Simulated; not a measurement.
**How LiF (Griceite, Fm-3m) expands on warming**

Aim: the lattice, expansion, heat capacity and bulk modulus of LiF (Griceite) as it warms.

Measurements to reproduce:
- volume expansion coefficient 99.6 1e-6/K and heat capacity C_P per formula unit 42 J/mol/K near room temperature (given in “High-Throughput Prediction of Finite-Temperature Properties using the Quasi-Harmonic Approximation”, 2016, arXiv:1603.06924)
- volume expansion coefficient 106.5 1e-6/K near room temperature (given in “Descriptors for thermal expansion in solids”, 2017, arXiv:1701.03966)

Calculated with an electronic-structure code; DFT LDA, scalar-relativistic, plane waves, PAW.

## (1) Set-up

The structure is cubic, space group Fm-3m (No. 225). Conventional cell: a = 4.028 Å, b = 4.028 Å, c = 4.028 Å, α = 90.00°, β = 90.00°, γ = 90.00°. Nearest to Li lie 6 F at 2.01 Å. F has 6 Li at 2.01 Å nearest. Farther neighbours and most contacts between anions are not listed.

## (2) Probe on a coarse mesh

A cheap single point shows whether the cell is a metal or an insulator and how far it is from rest; that sets the k-mesh and the occupations of what follows.

input.yaml reads:

```yaml
crystal:
  lattice:
    - [0.0, 2.014, 2.014]
    - [2.014, 0.0, 2.014]
    - [2.014, 2.014, 0.0]
  atoms:
    - { symbol: Li, position: [0.0, 0.0, 0.0] }
    - { symbol: F, position: [0.5, 0.5, 0.5] }
kpoints:
  mp_grid: { grid: [8, 8, 8] }
hamiltonian:
  xc: lda
scf:
  occupations: { method: gaussian, width: 0.1 }
output:
  forces: true
  stress: true
  eigenvalues: true
```

Command:

```sh
dft run input.yaml --threads 4 --pin off --max-ram 16384MiB --backend cpu --events-out ev --progress --plain --runs-dir out
```

Numbers of over 12 decimals in the logs are rounded to 6 here.

The program printed:

```text
Engine: dft, aarch64-unknown-linux-gnu
Pseudopotentials: kind: paw
Pseudopotential: Li, paw, valence charge 3, recommended cutoff 420 eV (normal), Li.paw
Pseudopotential: F, paw, valence charge 7, recommended cutoff 420 eV (normal), F.paw
Functional definition: SPW92
  exchange = slater_x
  correlation = pw_c
Crystal: 2 atoms, lattice volume = 16.338 Å³
Basis set: ecut = 420 eV, 331 PW (Γ)
Bands: 9, of which v1, the nominal top of the filled ones, is band 5 counted from 1 (4 counted from 0)
Symmetry: 48 space group operations
Space group: Fm-3m (ITA 225), of the structure as read, at distance tolerance 2.5e-5 Å
k-points: 29 of 512
Non-local potential: Li, projectors of the file, l = 0: 3, l = 1: 2, l = 2: 1
Non-local potential: F, projectors of the file, l = 0: 2, l = 1: 2, l = 2: 1
PAW form: soft (Blöchl's): semilocal exchange-correlation on the pseudo side does not see the compensation charge
PAW frozen core: F, regenerated for the run's functional, and the local potential with it (the file was generated under x = pbe(κ = 0.804, μ = 0.219515), c = pbe(β = 0.066725))
PAW one-centre angular grid: Li, 110 points (default); XC on 64 Gauss nodes
PAW one-centre angular grid: F, 110 points (default); XC on 64 Gauss nodes
Initial density: superposition of atomic densities (neutral atoms: chi_scale 0, normalization atom), corrected by the library's trained network
Initial wavefunctions: pseudopotential atomic-orbital guess
Functional: x = slater, c = lda
SCF iter   1: F=—  HF=-998.687054 eV  |F-HF|=—  |Δ(HF+E_count)|=         —  Δρ=2.12e-2  dr2=5.02e-2  ethr=1.77e-3  ⟨swp⟩=4.2  Hψ=1570  notcnv=0
preconditioner: auto → none  [insulator: Δε(μ)=8.616 eV  Ē_g=21.999 eV  σ=0.100 eV  W_gap=1.00  n_scr=0 (ndim 8)  ℏωp=26.0 eV  f_vac=0.000  D(μ)=0.00/eV (n_scr^D=0)  ε∞_Penn≈2.4]
SCF iter   2: F=—  HF=-998.669367 eV  |F-HF|=—  |Δ(HF+E_count)|=   1.77e-2  Δρ=9.94e-3  dr2=6.49e-3  ethr=5.02e-4  ⟨swp⟩=2.9  Hψ=722  notcnv=0
SCF iter   3: F=—  HF=-998.666538 eV  |F-HF|=—  |Δ(HF+E_count)|=   2.83e-3  Δρ=2.03e-3  dr2=3.57e-4  ethr=6.49e-5  ⟨swp⟩=2.6  Hψ=444  notcnv=0
SCF iter   4: F=—  HF=-998.666162 eV  |F-HF|=—  |Δ(HF+E_count)|=   3.76e-4  Δρ=3.35e-4  dr2=6.78e-6  ethr=3.57e-6  ⟨swp⟩=2.0  Hψ=290  notcnv=0
SCF iter   5: F=—  HF=-998.666156 eV  |F-HF|=—  |Δ(HF+E_count)|=   6.02e-6  Δρ=3.85e-5  dr2=2.04e-7  ethr=6.78e-8  ⟨swp⟩=2.0  Hψ=290  notcnv=0
SCF iter   6: F=-998.666156 eV  HF=-998.666156 eV  |F-HF|=9.90e-11  |Δ(HF+E_count)|=   8.35e-8  Δρ=1.21e-6  dr2=1.62e-10  ethr=1.00e-9  ⟨swp⟩=4.6  Hψ=1060  notcnv=0
SCF 1 converged in 6 iterations: F = -998.666156 eV  dr2 = 1.62e-10
  greatest PAW one-centre occupation: 1.000 electrons in one spin orbital (limit 2), on the Li atom at site 0 (counted from 0), in its partial waves of l = 0
SCF converged after 6 iterations
Free energy (F): -998.666156 eV
Harris-Foulkes:  -998.666156 eV  (|F-HF|=9.90e-11)
Internal energy: -998.666156 eV  (E = F + TS)
E sigma→0 (E₀):  -998.666156 eV
Fermi energy:    5.003062 eV
--- Per-component energies (eV) ---
  E_band       = -118.868547
  E_kinetic    = 228.528484
  E_local      = -639.063630  (includes V_loc(G=0)·N_el)
  E_nonlocal   = 42.865132
  E_hartree    = 221.794478
  E_xc         = -89.573001
  E_vxc        = -116.072505  (∫ρ·V_xc dr)
  E_paw        = -206.203359  (= ΣΔE_a)
  E_vpaw       = -78.717438  (= ΣTr[D̂ρ^β])
  E_aug_tail   = 0.002175  (compensation charges beyond the density's cutoff)
  E_ewald      = -557.129686
  E_core_change = 0.113252  (= ΣΔE_core)
  E_smearing   = -0.000000  (= −TS)
  E_closure    = -0.000000  (closes the sum)
  Σ components = -998.666156   (vs F -998.666156, Δ=0.00e0)
--- Forces (eV/Å), atoms counted from 1 ---
  atom   1  Li    -0.00000000    -0.00000000     0.00000000
  atom   2  F      0.00000000    -0.00000000     0.00000000
  max |Σ_I F_I| component: 3.12e-29 eV/Å
--- Stress (GPa, compression-positive) ---
       -6.461982       0.000000       0.000000
        0.000000      -6.461982       0.000000
        0.000000       0.000000      -6.461982
  P = ⅓ Tr σ = -6.4620 GPa (-64.620 kbar)
--- Band table (eV; the first three rows and the last of 29) ---
  k-point 0: bands = ["-39.1193", "-18.9991", "0.5808", "0.5808", "0.5808", "9.4241", "24.0334", "24.0334", "24.0334"]
  k-point 1: bands = ["-39.1092", "-18.9382", "0.1365", "0.5457", "0.5457", "9.8524", "20.7341", "22.4428", "22.4428"]
  k-point 2: bands = ["-39.0848", "-18.7858", "-0.8176", "0.4628", "0.4628", "10.6335", "18.1151", "20.6683", "20.6683"]
  k-point 28: bands = ["-39.0316", "-18.3001", "-1.5658", "-1.5658", "-0.2281", "15.2329", "15.2329", "17.6006", "19.5056"]
```

Wall time 0.68 s (4 threads of Arm Neoverse V2, shared host); peak memory 0.23 GiB.

The column dr2 measures how far the density is from self-consistency, as an energy; F and HF (Harris–Foulkes) agree once it is small.

Numbers from this step:

| Property | Result |
| --- | --- |
| pressure | -6.462 GPa |
| gap on the k-mesh | 8.843 eV |
| volume per atom | 8.169 Å³ |

The start is under -6.5 GPa at this level and looks like an insulator or semiconductor on this mesh.

## (3) Relaxation

The vibrations must be taken about the equilibrium of this functional, not about the starting cell, so the structure is relaxed.

input.yaml, the sections that differ from step 2:

```yaml
kpoints:
  mp_grid: { grid: [10, 10, 10] }
scf:
  occupations: { method: gaussian, width: 0.02 }
output:
  forces: true
  stress: true
  eigenvalues: true
  write_density: true
  write_potential: true
  elf: true
  volumetric_format: npy
relax:
  adjacent_minimum: "off"
  f_tol: 0.005
  max_steps: 80
  cell: { stress_tol: 0.05 }
# crystal, hamiltonian: as in step 2
```

The program printed:

```text
[...]
Crystal: 2 atoms, lattice volume = 16.338 Å³
Basis set: ecut = 420 eV, 331 PW (Γ)
Bands: 9, of which v1, the nominal top of the filled ones, is band 5 counted from 1 (4 counted from 0)
Symmetry: 48 space group operations
[...]
k-points: 47 of 1000
[...]
SCF iter   1: F=—  HF=-998.687102 eV  |F-HF|=—  |Δ(HF+E_count)|=         —  Δρ=2.16e-2  dr2=5.21e-2  ethr=1.77e-3  ⟨swp⟩=4.9  Hψ=2637  notcnv=0
[...]
SCF iter   6: F=-998.666306 eV  HF=-998.666306 eV  |F-HF|=1.74e-11  |Δ(HF+E_count)|=   2.55e-8  Δρ=8.05e-7  dr2=5.14e-11  ethr=4.96e-10  ⟨swp⟩=4.0  Hψ=1854  notcnv=0
SCF 1 converged in 6 iterations: F = -998.666306 eV  dr2 = 5.14e-11
[...]
relax step   1: F+E_penalty+E_count = -998.66630617 eV  Δ(F+E_penalty+E_count) = +0.000e0 eV  max|allowed force component| = 6.981e-29 eV/Å  Δτ_max = 0.0000 Å  P = -6.459 GPa  Ω = 16.338 Å³  (6 SCF iters, dr2 threshold 1.00e-7 eV, accepted)
Crystal: 2 atoms, lattice volume = 15.894 Å³
[...]
iter 1 solved again at ethr=1.56e-6 eV; its pass at ethr=3.10e-3 eV (dr2=1.56e-4 eV) is discarded
[...]
SCF iter   4: F=-998.684323 eV  HF=-998.684323 eV  |F-HF|=1.73e-9  |Δ(HF+E_count)|=   1.16e-6  Δρ=2.48e-5  dr2=2.81e-8  ethr=2.00e-9  ⟨swp⟩=5.0  Hψ=2071  notcnv=0
SCF 2 converged in 4 iterations: F = -998.684323 eV  dr2 = 2.81e-8
relax step   2: F+E_penalty+E_count = -998.68432260 eV  Δ(F+E_penalty+E_count) = -1.802e-2 eV  max|allowed force component| = 3.044e-29 eV/Å  Δτ_max = 0.0000 Å  P = -4.461 GPa  Ω = 15.894 Å³  energy of the carried Pulay correction = +2.832e-3 eV  (4 SCF iters, dr2 threshold 2.00e-7 eV, accepted)
Crystal: 2 atoms, lattice volume = 14.985 Å³
Basis set: ecut = 420 eV, 283 PW (Γ)
[...]
SCF iter   5: F=-998.702399 eV  HF=-998.702399 eV  |F-HF|=1.77e-10  |Δ(HF+E_count)|=   1.72e-8  Δρ=2.86e-6  dr2=6.00e-10  ethr=1.25e-9  ⟨swp⟩=6.9  Hψ=2482  notcnv=0
SCF 3 converged in 5 iterations: F = -998.702399 eV  dr2 = 6.00e-10
relax step   3: F+E_penalty+E_count = -998.70239895 eV  Δ(F+E_penalty+E_count) = -1.808e-2 eV  max|allowed force component| = 5.088e-29 eV/Å  Δτ_max = 0.0000 Å  P = +0.428 GPa  Ω = 14.985 Å³  energy of the carried Pulay correction = +8.881e-3 eV  (5 SCF iters, dr2 threshold 2.00e-7 eV, accepted)
[...]
relax step   4: F+E_penalty+E_count = -998.70197816 eV  Δ(F+E_penalty+E_count) = +4.208e-4 eV  max|allowed force component| = 9.516e-30 eV/Å  Δτ_max = 0.0000 Å  P = -0.027 GPa  Ω = 15.060 Å³  energy of the carried Pulay correction = +8.366e-3 eV  (4 SCF iters, dr2 threshold 2.00e-7 eV, accepted)
[...]
relax step   5: F+E_penalty+E_count = -998.69670965 eV  Δ(F+E_penalty+E_count) = +5.269e-3 eV  max|allowed force component| = 1.163e-29 eV/Å  Δτ_max = 0.0000 Å  P = -0.738 GPa  Ω = 15.060 Å³  stress off target by 7.38e-1 GPa  SCF on the basis re-selected at this cell (its energy is not comparable with the rows above)  (5 SCF iters)
[...]
relax step   6: F+E_penalty+E_count = -998.69778469 eV  Δ(F+E_penalty+E_count) = -1.075e-3 eV  max|allowed force component| = 1.017e-29 eV/Å  Δτ_max = 0.0000 Å  P = -0.002 GPa  Ω = 14.941 Å³  energy of the carried Pulay correction = +7.987e-4 eV  (4 SCF iters, dr2 threshold 2.00e-7 eV, accepted)
[...]
relax step   7: F+E_penalty+E_count = -998.69701447 eV  Δ(F+E_penalty+E_count) = +7.702e-4 eV  max|allowed force component| = 1.221e-29 eV/Å  Δτ_max = 0.0000 Å  P = -0.061 GPa  Ω = 14.941 Å³  stress off target by 6.15e-2 GPa  SCF on the basis re-selected at this cell (its energy is not comparable with the rows above)  (5 SCF iters)
[...]
relax step   8: F+E_penalty+E_count = -998.69708216 eV  Δ(F+E_penalty+E_count) = -6.769e-5 eV  max|allowed force component| = 7.404e-30 eV/Å  Δτ_max = 0.0000 Å  P = -0.003 GPa  Ω = 14.932 Å³  energy of the carried Pulay correction = +6.575e-5 eV  (3 SCF iters, dr2 threshold 9.45e-9 eV, accepted)
[...]
SCF iter   4: F=-998.696913 eV  HF=-998.696913 eV  |F-HF|=1.14e-13  |Δ(HF+E_count)|=  2.01e-10  Δρ=2.47e-7  dr2=2.28e-12  ethr=1.00e-12  ⟨swp⟩=3.1  Hψ=1674  notcnv=0
SCF 9 converged in 4 iterations: F = -998.696913 eV  dr2 = 2.28e-12
relax step   9: F+E_penalty+E_count = -998.69691309 eV  Δ(F+E_penalty+E_count) = +1.691e-4 eV  max|allowed force component| = 1.110e-29 eV/Å  Δτ_max = 0.0000 Å  P = -0.006 GPa  Ω = 14.932 Å³  stress off target by 6.38e-3 GPa  SCF on the basis re-selected at this cell (its energy is not comparable with the rows above)  (4 SCF iters)
[...]
SCF converged after 4 iterations
Free energy (F): -998.696913 eV
[...]
Internal energy: -998.696913 eV  (E = F + TS)
E sigma→0 (E₀):  -998.696913 eV
Fermi energy:    6.199141 eV
[...]
--- Stress (GPa, compression-positive) ---
       -0.006379      -0.000000       0.000000
       -0.000000      -0.006379       0.000000
       -0.000000      -0.000000      -0.006379
  P = ⅓ Tr σ = -0.0064 GPa (-0.064 kbar)
--- Band table (eV; the first three rows and the last of 47) ---
[...]
--- Relaxed structure (6 steps of the walk, 6 accepted, 3 SCFs on fresh bases) ---
  F+E_penalty+E_count = -998.69691309 eV   max|allowed force component| = 1.110e-29 eV/Å   (the final SCF, on the basis selected at the relaxed cell)
  cell:  # Å, volume = 14.9316 Å³
    - [0, 1.954454, 1.954454]
    - [1.954454, 0, 1.954454]
    - [1.954454, 1.954454, 0]
  atoms:
    - { symbol: Li, position: [0, 0, 0] }
    - { symbol: F, position: [0.5, 0.5, 0.5] }
```

It took 1.7 s on 4 threads; peak memory 0.27 GiB; 5 s of CPU time.

The steps of the relaxation:

| step | energy less that of the first step (eV) | largest force component (eV/Å) | pressure (GPa) | volume (Å³) |
| --- | --- | --- | --- | --- |
| 1 | 0.0000 | 0.0000 | -6.46 | 16.34 |
| 2 | -0.0180 | 0.0000 | -4.46 | 15.89 |
| 3 | -0.0361 | 0.0000 | 0.43 | 14.99 |
| 4 | -0.0357 | 0.0000 | -0.03 | 15.06 |
| 5* | -0.0304 | 0.0000 | -0.74 | 15.06 |
| 6 | -0.0315 | 0.0000 | 0.00 | 14.94 |
| 7* | -0.0307 | 0.0000 | -0.06 | 14.94 |
| 8 | -0.0308 | 0.0000 | 0.00 | 14.93 |
| 9* | -0.0306 | 0.0000 | -0.01 | 14.93 |

Relaxation steps marked * repeat the geometry before them on a plane-wave basis chosen anew for their cell, so energy and pressure can jump there.

The run keeps the 48 symmetry operations that it works with, so distortions that break them were not tested.

| conventional cell, symmetrised | before | after | change |
| --- | --- | --- | --- |
| a (Å) | 4.028 | 3.909 | -3.0 % |
| b (Å) | 4.028 | 3.909 | -3.0 % |
| c (Å) | 4.028 | 3.909 | -3.0 % |
| volume (Å³/atom) | 8.17 | 7.47 | -8.6 % |

Final coordinates:

```cif
data_structure
_symmetry_space_group_name_H-M 'P 1'
_symmetry_Int_Tables_number 1
_cell_length_a 2.7640
_cell_length_b 2.7640
_cell_length_c 2.7640
_cell_angle_alpha 60.000
_cell_angle_beta 60.000
_cell_angle_gamma 60.000
_cell_volume 14.93
loop_
_atom_site_label
_atom_site_type_symbol
_atom_site_fract_x
_atom_site_fract_y
_atom_site_fract_z
_atom_site_occupancy
Li1 Li 0.00000 0.00000 0.00000 1
F2 F 0.50000 0.50000 0.50000 1
```

Numbers from this step:

```
pressure          : -0.006379 GPa
gap on the k-mesh : 9.697 eV
volume per atom   : 7.466 Å³
```

ELF in the ac plane of the conventional cell at fractional y = 0.000, with atoms of Li and F within 0.2 Å of it. It is the smooth field of the valence electrons, not physical close to the nuclei.

Ten even steps from '_' (0.03) to '@' (0.97), each cell a mean:
```
@@**__::**%%##**##%%++__::%%
--..__..++##%%%%%%##--____::
________::++**##**==..______
++==::____..::::..____..--++
%%##**::______..______==##%%
######==__..**##==__..**%%##
++##%%++__--@@@@##..::##%%**
**##%%++__::%%@@**__::**%%##
%%%%##--____::--..__..++##%%
##**==..______________::++**
::..____..--++++==::____..::
..______==##%%%%##**::______
##==__..**%%########==__..**
@@##..::##%%**++##%%++__--@@
```
Columns run along a (3.9 Å), rows up along c (3.9 Å), edges of the conventional cell, whose origin can differ from the input's. Atoms in or near the plane, at fractional coordinates: Li at (0.00, 0.00), Li at (0.50, 0.50), F at (0.50, 0.00), F at (0.00, 0.50).

Electrostatic potential energy in the ac plane of the conventional cell at fractional y = 0.000, with atoms of Li and F within 0.2 Å of it. With pseudopotentials it is smooth inside the atoms' cores, unlike the true potential.

Values in eV, 14 rows by 14 columns, each cell a mean:
```
-27 -18  -5   5   3 -20 -37 -38 -32 -10   6   2 -10 -23
-13  -7   2   6   7  -4 -20 -25 -15   3   7   5  -2 -10
  1   4   6   7   8   7   3   1   5   8   8   7   5   2
  6   7   7   8   7   6   5   5   6   7   8   8   7   6
-14  -5   6   7   6   2  -5  -7  -2   4   7   8   3 -10
-36 -27  -5   7   4  -7 -18 -22 -14  -2   6   5 -15 -32
-40 -36 -14   6   1 -13 -27 -32 -22  -7   5   1 -25 -38
-38 -32 -10   6   2 -10 -23 -27 -18  -5   5   3 -20 -37
-25 -15   3   7   5  -2 -10 -13  -7   2   6   7  -4 -20
  1   5   8   8   7   5   2   1   4   6   7   8   7   3
  5   6   7   8   8   7   6   6   7   7   8   7   6   5
 -7  -2   4   7   8   3 -10 -14  -5   6   7   6   2  -5
-22 -14  -2   6   5 -15 -32 -36 -27  -5   7   4  -7 -18
-32 -22  -7   5   1 -25 -38 -40 -36 -14   6   1 -13 -27
```
Columns run along a (3.9 Å; values clipped at the 3rd and 97th percentile), rows up along c (3.9 Å), edges of the conventional cell, whose origin can differ from the input's. Atoms in or near the plane, at fractional coordinates: Li at (0.00, 0.00), Li at (0.50, 0.50), F at (0.50, 0.00), F at (0.00, 0.50).

Valence density in the ac plane of the conventional cell at fractional y = 0.000, with atoms of Li and F within 0.2 Å of it. It is the smooth field of the valence electrons, not physical close to the nuclei.

Ten even steps from '0' (0 e/Å³) to '9' (13 e/Å³), each cell a mean:
```
41000267410003
00000022100000
00000000000000
00000000000000
10000000000001
53000012100014
95100046200027
74100034100026
21000000000002
00000000000000
00000000000000
00000011000000
21000145300001
62000279510004
```
Columns run along a (3.9 Å), rows up along c (3.9 Å), edges of the conventional cell, whose origin can differ from the input's. Atoms in or near the plane, at fractional coordinates: Li at (0.00, 0.00), Li at (0.50, 0.50), F at (0.50, 0.00), F at (0.00, 0.50).

The relaxation ends with a pressure of -0.01 GPa.

(Continued in part 2 of 4.)

[Logs are printed without paths, hosts, clocks, repeated set-up lines and the standing remarks that a program may print on its own settings, such as how far it seeks lower states.]

[Hosts, paths, dates, database ids (printed as entryN), source tags and the programs' standing remarks are cut or masked in the printed files.]

[A step with changed settings may run another functional than the one named; its input shows which.]
